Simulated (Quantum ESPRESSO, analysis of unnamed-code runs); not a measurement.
# Vibrations at N_F in SrMgF4 (Cmc2_1) from displaced atoms (Quantum ESPRESSO), part 2 of 2

Aim: the highest vibrational modes at N_F in SrMgF4 (Cmc2_1), charge −1, from forces under small displacements. Model: a cell of 48 host atoms with 1 F taken out and 1 N put in.

Quantum ESPRESSO 7.5; Quantum ESPRESSO plane-wave DFT, PBEsol, GBRV 1.5 PBEsol potentials; relaxation and finite-displacement force constants of a defect supercell.

So far: The structure; Relaxation.

### 2. Relaxation (continued)

Level of this step: Quantum ESPRESSO plane-wave DFT, PBEsol, GBRV 1.5 PBEsol potentials; relaxation of all atoms of a defect supercell at fixed charge in a uniform background (Quantum ESPRESSO).

Step by step (22 of 62):

```tsv
step	energy less that of the first step (eV)
0	0.0000
3	-0.6603
6	-0.7287
9	-0.7631
12	-0.7887
15	-0.8076
17	-0.8178
20	-0.8305
23	-0.8413
26	-0.8495
29	-0.8565
32	-0.8629
35	-0.8688
38	-0.8731
41	-0.8759
44	-0.8776
46	-0.8783
49	-0.8791
52	-0.8796
55	-0.8800
58	-0.8803
61	-0.8806
```

The atoms that moved most (Å):

```tsv
atom	dx	dy	dz	length
F41	0.005	-0.297	-0.177	0.346
Sr38	0.047	0.221	0.252	0.339
F42	0.206	0.264	0.003	0.335
F47	0.044	-0.326	-0.056	0.334
F24	0.008	-0.293	-0.133	0.322
F32	-0.259	-0.112	-0.109	0.302
F48	0.002	0.282	0.012	0.283
F12	0.025	0.125	0.238	0.270
```

From the first step to the last the energy fell by 0.881 eV, and the largest move was 0.35 Å (F41 and 1 other atom alike).

### 3. Displaced atoms

Forces at +u and −u give one row of force constants by a central difference; the threshold is tighter, since small differences of forces are read.

4 atoms, the light atom and those nearest to it (Sr25, Sr38, Mg39 and N45) are moved by ±0.015 Å along x, y and z, one at a time: 24 runs. The first:

The input, pw.in:

```
&CONTROL
  calculation = 'scf'
  prefix = 'pwscf'
  outdir = './tmp'
  pseudo_dir = './pseudo'
  tprnfor = .true.
  disk_io = 'low'
/
&SYSTEM
  ibrav = 0
  nat = 48
  ntyp = 4
  ecutwfc = 45
  ecutrho = 360
  nbnd = 200
  occupations = 'smearing'
  smearing = 'fd'
  degauss = 0.00073499
  nspin = 2
  starting_magnetization(1) = 0.05
  starting_magnetization(2) = 0.05
  starting_magnetization(3) = 0.0714
  starting_magnetization(4) = 0.1
  tot_magnetization = 1
  tot_charge = -1
  nosym = .true.
/
&ELECTRONS
  conv_thr = 1d-09
  electron_maxstep = 100
  mixing_beta = 0.3
  startingpot = 'file'
  startingwfc = 'file'
/
ATOMIC_SPECIES
Sr    87.6200 sr_pbesol_v1.uspp.F.UPF
Mg    24.3050 mg_pbesol_v1.4.uspp.F.UPF
F     18.9984 f_pbesol_v1.4.uspp.F.UPF
N     14.0070 n_pbesol_v1.2.uspp.F.UPF
CELL_PARAMETERS angstrom
   7.8560191026    0.0000000000    0.0000000000
   0.0000000000    0.0000000000  -11.2140470914
  -1.9640047757    7.2397517183    0.0000000000
ATOMIC_POSITIONS angstrom
Sr     2.0182151269    2.3412770217   -5.4181150185
Sr     0.0012700703    4.9359986527   -2.4967170678
[... 22 atom lines left out ...]
Sr     5.8022954404    2.4251443647   -5.4831589915
[... 12 atom lines left out ...]
Sr     3.9593601376    5.1618357545   -7.9549559722
Mg     3.9177241684    1.2501908693   -7.8645299900
[... 4 atom lines left out ...]
F      3.9222921060    0.4468661332   -5.9528640510
N      3.9774981276    3.0517450829   -6.8170429696
[... 2 atom lines left out ...]
F      3.9240464525    6.2776916074  -10.5415974287
K_POINTS gamma
```

Started as:

```sh
> OMP_NUM_THREADS=1 mpirun -n 4 pw.x -in pw.in > pw.out
```

The program printed:

```text
[shortened: banners, details of potentials and solvers, and blank lines are left out]
[banner, memory and clock lines left out]
     gamma-point specific algorithms are used
     one sub-group per band group will be used
     bravais-lattice index     =            0
     lattice parameter (alat)  =      14.8457  a.u.
     unit-cell volume          =    4304.1280 (a.u.)^3
     number of atoms/cell      =           48
     number of atomic types    =            4
     number of electrons       =       383.00 (up: 192.00, down: 191.00)
     number of Kohn-Sham states=          200
     kinetic-energy cutoff     =      45.0000  Ry
     charge density cutoff     =     360.0000  Ry
     scf convergence threshold =      1.0E-09
     mixing beta               =       0.3000
     number of iterations used =            8  plain     mixing
     Exchange-correlation= SLA  PW   PSX  PSC
                           (   1   4  10   8   0   0   0)
     crystal axes: (cart. coord. in units of alat)
[...]
total energy              =   -3092.48598846 Ry
     estimated scf accuracy    <       0.02271805 Ry
     total magnetization       =     1.00 Bohr mag/cell
[...]
iteration # 13     ecut=    45.00 Ry     beta= 0.30
[...]
k = 0.0000 0.0000 0.0000 ( 10973 PWs)   bands (ev):
   -67.4150 -67.3923 -67.3820 -67.3439 -67.3376 -67.2808 -67.2629 -66.6305
[...]
k = 0.0000 0.0000 0.0000 ( 10973 PWs)   bands (ev):
   -67.4150 -67.3923 -67.3820 -67.3439 -67.3376 -67.2808 -67.2629 -66.6320
[...]
the spin up/dw Fermi energies are     7.4011    7.4011 ev
!    total energy              =   -3092.48627225 Ry
     estimated scf accuracy    <          6.9E-10 Ry
[...]
total magnetization       =     1.00 Bohr mag/cell
     absolute magnetization    =     1.08 Bohr mag/cell
     convergence has been achieved in  13 iterations
     Forces acting on atoms (cartesian axes, Ry/au):
     atom    1 type  1   force =     0.00182443    0.00029277   -0.00032751
[...]
Total force =     0.005906     Total SCF correction =     0.000055
```

Force on N45 when it is itself moved (eV/Å):

```tsv
move	Fx	Fy	Fz
−x	0.1085	-0.0033	0.0181
+x	-0.1206	0.0045	-0.0214
−y	-0.0096	0.1783	-0.0133
+y	-0.0019	-0.1769	0.0181
−z	0.0137	-0.0150	0.1130
+z	-0.0257	0.0164	-0.1131
```

### 4. The modes

The force constants among the moved atoms are symmetrised, corrected on the diagonal by the sum over all atoms, weighted by the masses and diagonalised.

Frequencies (cm⁻¹): 86, 104, 126, 139, 142, 158, 286, 330, 346, 390, 447, 511.

The highest, neighbours within 1.3 cm⁻¹ together:

```tsv
mode (cm⁻¹)	modes	mostly on	share
511	1	N45	0.83
447	1	N45	0.71
390	1	N45	0.61
346	1	Mg39	0.86
330	1	Mg39	0.79
286	1	Mg39	0.50
158	1	Sr25	0.92
142	1	2 Sr atoms	0.95
```

With one mass changed (modes that lie mostly on that atom and can be followed):

```tsv
atom	new mass (u)	mode (cm⁻¹)	with the new mass (cm⁻¹)	old over new
N45	15.000	511	497	1.028
N45	15.000	447	437	1.024
N45	15.000	390	382	1.020
```

### 5. Results

```yaml
atoms_displaced: 4
highest_modes: 511, 447, 390, 346 cm⁻¹
highest_mode_lies_on: N45, share 0.83
```

**Reading.** The highest mode lies at 511 cm⁻¹, with a share of 0.83 on N45. In the relaxed cell the nearest neighbours of N45 are Mg39 at 2.08 Å, Sr25 at 2.33 Å and Sr38 at 2.40 Å. A mass of 15.00 u on N45 moves the 511 cm⁻¹ mode to 497 cm⁻¹, a ratio of 1.028 against 1.035 for the atom alone on a fixed wall. The host's spectrum isn't part of this session; modes inside it are discrete here only because the other atoms are held. Limits: harmonic modes at zero temperature, one cell at the zone centre, and PBEsol's own bond lengths, which move frequencies by a few per cent; hydrogen in a bridge or a short hydrogen bond is strongly anharmonic, and modes on the outer displaced atoms depend on the cut.

[Logs are printed without paths, hosts, clocks, repeated set-up lines and the standing remarks that a program may print on its own settings, such as how far it seeks lower states.]

[Hosts, paths, dates, database ids (printed as entryN), source tags and the programs' standing remarks are cut or masked in the printed files.]
